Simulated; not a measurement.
# Phonon-limited resistivity of TiTe2 (P-3m1), part 3 of 3

Aim: how strongly do electrons couple to phonons in TiTe2 (P-3m1), and what resistivity does that give?

DFT PBE, scalar-relativistic, plane waves, PAW; PAW set soft_1.

So far, coupling constant λ: step 5 (coupling and resistivity: q 2×2×1, k 6×6×3, scattering 8×8×8) 0.603; step 6 (scattering mesh 12×12×8, q mesh 3×3×1) 0.310. Also log mean phonon energy ħω_log (meV): step 5 12.9; step 6 14.1. The relaxed cell has a = 3.780, c = 6.773 Å (conventional setting).

## 7. Resistivity: finite displacements, step 0.005 Å

Finite displacements in a supercell are the other road to force constants and couplings; here with the base functional.

File input.yaml:

```yaml
crystal:
  lattice:
    - [3.7801021787, 0.0, 0.0]
    - [-1.8900510893, 3.2736645157, 0.0]
    - [0.0, 0.0, 6.7728417163]
  atoms:
    - { symbol: Ti, position: [0.0, 0.0, 0.0] }
    - { symbol: Te, position: [0.6666666667, 0.3333333333, 0.2541967521] }
    - { symbol: Te, position: [0.3333333333, 0.6666666667, 0.7458032479] }
kpoints:
  mp_grid: { grid: [6, 6, 3] }
hamiltonian:
  xc: pbe
  pseudopotentials: { kind: paw, paw: { folder: soft_1 } }
scf:
  occupations: { method: methfessel_paxton, width: 0.2 }
output:
  eigenvalues: true
phonons:
  method: fd
  supercell: [2, 2, 1]
  temperatures: { t_max: 1000, t_step: 50 }
  qpath:
    path:
      - [[0.0, 0.0, 0.0], [0.5, 0.0, 0.0], [0.33333333, 0.33333333, 0.0], [0.0, 0.0, 0.0], [0.0, 0.0, 0.5], [0.5, 0.0, 0.5], [0.33333333, 0.33333333, 0.5], [0.0, 0.0, 0.5]]
      - [[0.5, 0.0, 0.5], [0.5, 0.0, 0.0]]
      - [[0.33333333, 0.33333333, 0.5], [0.33333333, 0.33333333, 0.0]]
    npoints: 10
  electrical_resistivity:
    mesh: [8, 8, 8]
    temperatures: [20.0, 50.0, 77.0, 100.0, 150.0, 200.0, 300.0, 400.0, 600.0, 800.0]
  superconductivity: { mesh: [8, 8, 8], eliashberg_equations: false }
  electron_occupations: "off"
  amplitude: 0.005
```

The run is started by

```console
> dft run input.yaml --threads 4 --pin off --max-ram 12288MiB --backend cpu --events-out ev --progress --plain --runs-dir out
```

The job ended after 53 s (4 threads of Arm Neoverse V1, shared host; peak memory 1.2 GiB).

This step gave:

```
zero point energy                    : 0.06984 eV/cell
Debye temperature (second moment)    : 253 K
resistivity at 300 K                 : 116 μΩ cm, mean of the axes
coupling constant λ                  : 0.6033
density of states at the Fermi level : 2.698 states/eV a spin and cell
log mean phonon energy ħω_log        : 12.93 meV
transport coupling constant λ_tr     : 2.29, 2.29, 1.495 (xx, yy, zz)
Drude plasma energy                  : 2.481, 2.481, 1.735 eV (xx, yy, zz)
resistivity times mean free path     : 35.58, 35.58, 53.74 × 10⁻¹⁶ Ω m² (xx, yy, zz)
second-moment phonon energy ħω₂      : 14.47 meV
```

Phonon-limited, linearised Boltzmann equation on a 8x8x8 mesh. Table of resistivity by temperature; values in μΩ cm:

```
temperature (K)  along x  along z
             20    0.154    0.323
             50     7.15     9.78
             77     19.5     25.4
            100     30.4       40
            150     51.6     69.4
            200     70.5     95.7
            300      104      140
            400      134      179
            600      185      241
            800      226      288
```

By its own test the run is not converged in the mesh. λ = 0.603 and 116 μΩ cm at 300 K, against 0.603 and 116 in the run with q 2×2×1, k 6×6×3, scattering 8×8×8 (-0.0 % and +0.0 %). By the run's own test λ moves by 74 % between its two finest scattering meshes.

## 8. Electron–phonon run: q 3×3×2, k 9×9×4, scattering 12×12×8

The next rung changes the q mesh, which sets the reach of the force constants and couplings; the k mesh of the density and its response.

input.yaml, the sections that differ from step 7:

```yaml
kpoints:
  mp_grid: { grid: [9, 9, 4] }
phonons:
  method: dfpt
  qmesh: [3, 3, 2]
  temperatures: { t_max: 1000, t_step: 50 }
  qpath:
    path:
      - [[0.0, 0.0, 0.0], [0.5, 0.0, 0.0], [0.33333333, 0.33333333, 0.0], [0.0, 0.0, 0.0], [0.0, 0.0, 0.5], [0.5, 0.0, 0.5], [0.33333333, 0.33333333, 0.5], [0.0, 0.0, 0.5]]
      - [[0.5, 0.0, 0.5], [0.5, 0.0, 0.0]]
      - [[0.33333333, 0.33333333, 0.5], [0.33333333, 0.33333333, 0.0]]
    npoints: 10
  electrical_resistivity:
    mesh: [12, 12, 8]
    temperatures: [20.0, 50.0, 77.0, 100.0, 150.0, 200.0, 300.0, 400.0, 600.0, 800.0]
  superconductivity: { mesh: [12, 12, 8] }
# crystal, hamiltonian, scf, output: as in step 7
```

Elapsed: 14 min, on 4 threads; peak memory 5.6 GiB.

The run was cut off at its time limit.

The program's message: “electrical resistivity: cancelled by the caller after 36864 completed wavevectors of the electron–phonon scattering”

The run did not finish in the time allowed, so it gives no couplings or resistivity.

## 9. The variants together

Series, by row:

```
run                              change                                level of theory  method  q mesh or supercell  k mesh  scattering mesh               smearing  volume (Å³/atom)  N(E_F) (states/eV/spin)  lambda  omega_log (meV)  rho 300 K (μΩ cm)  core-minutes  wall (s)
  a                                   -  PBE, scalar-relativistic, PAW; PAW set soft_1    dfpt                2x2x1   6x6x3            8x8x8  methfessel_paxton 0.2             27.94                    2.698  0.6034            12.93                116           3.3        55
  b                                   -  PBE, scalar-relativistic, PAW; PAW set soft_1    dfpt                3x3x1   6x6x3          12x12x8  methfessel_paxton 0.2             27.94                   0.7429  0.3098             14.1              104.8             6        96
 w0  finite displacements, step 0.005 Å  PBE, scalar-relativistic, PAW; PAW set soft_1      fd                2x2x1   6x6x3            8x8x8  methfessel_paxton 0.2             27.94                    2.698  0.6033            12.93                116           3.3        53
```

## 10. Summary of results

- run: PBE, q 3×3×1, k 6×6×3, scattering 12×12×8
- coupling constant λ: 0.310
- log mean phonon energy ħω_log: 14.1 meV
- states at the Fermi level: 0.743 states/eV/spin/cell
- resistivity at 300 K: 63.7, 63.7, 187 μΩ cm (xx, yy, zz)
- Drude plasma energy: 2.90, 2.90, 1.22 eV (xx, yy, zz)
- resistivity times mean free path: 28.3, 28.3, 85.3 × 10⁻¹⁶ Ω m² (xx, yy, zz)
- change between its two finest scattering meshes: λ 9 %, resistivity at 300 K 65 %
- time of that run: 96 s

On the last rung that gave a resistivity at the base settings (q 3×3×1, k 6×6×3, scattering 12×12×8), TiTe2 (P-3m1) has λ = 0.31 and a phonon-limited resistivity of 105 μΩ cm at 300 K. Twice the integral of α²F/ω over this curve gives λ = 0.31, half of it from below 15.1 meV. The coupling is weak (λ = 0.31), so phonons raise the electrons' mass at the Fermi surface by about 31 %. This may be a metal at this level alone: the functional, the spin order or a missing U can close a gap that the real material has. Values of ρ(T) under 50 K rest on the softest modes, mostly interpolated ones, and are the least sure of the table. The high-temperature form ρ = 2π k_B T λ_tr/(ħ ε₀ ω_p²) gives 70.9 μΩ cm along x at 300 K, against 63.7 from the Boltzmann equation. Conduction is anisotropic: the resistivity differs by a factor of 2.9 between the axes. By their share in the modes' patterns, Te atoms take 56 % of λ. The three lowest branches give 25 % of λ. By the run's own test, which takes the component that moves most, the resistivity at 300 K moves by 65 % between its two finest scattering meshes, so it is not converged. In the run quoted no mode is imaginary at the wavevectors of the 3×3×1 mesh; wavevectors off that mesh are interpolated. The q mesh has a single point along one axis, so the branches along it come from the interpolation and are rough. On the same meshes, finite displacements, step 0.005 Å moves λ from 0.603 to 0.603 and the resistivity at 300 K from 116 to 116 μΩ cm. Only scattering by harmonic phonons counts; impurities, grain boundaries and thermal expansion are left out. The phonon runs are not spin-polarised.

[Logs are printed without paths, hosts, clocks, repeated set-up lines and the standing remarks that a program may print on its own settings, such as how far it seeks lower states.]

[Hosts, paths, dates, database ids (printed as entryN), source tags and the programs' standing remarks are cut or masked in the printed files.]
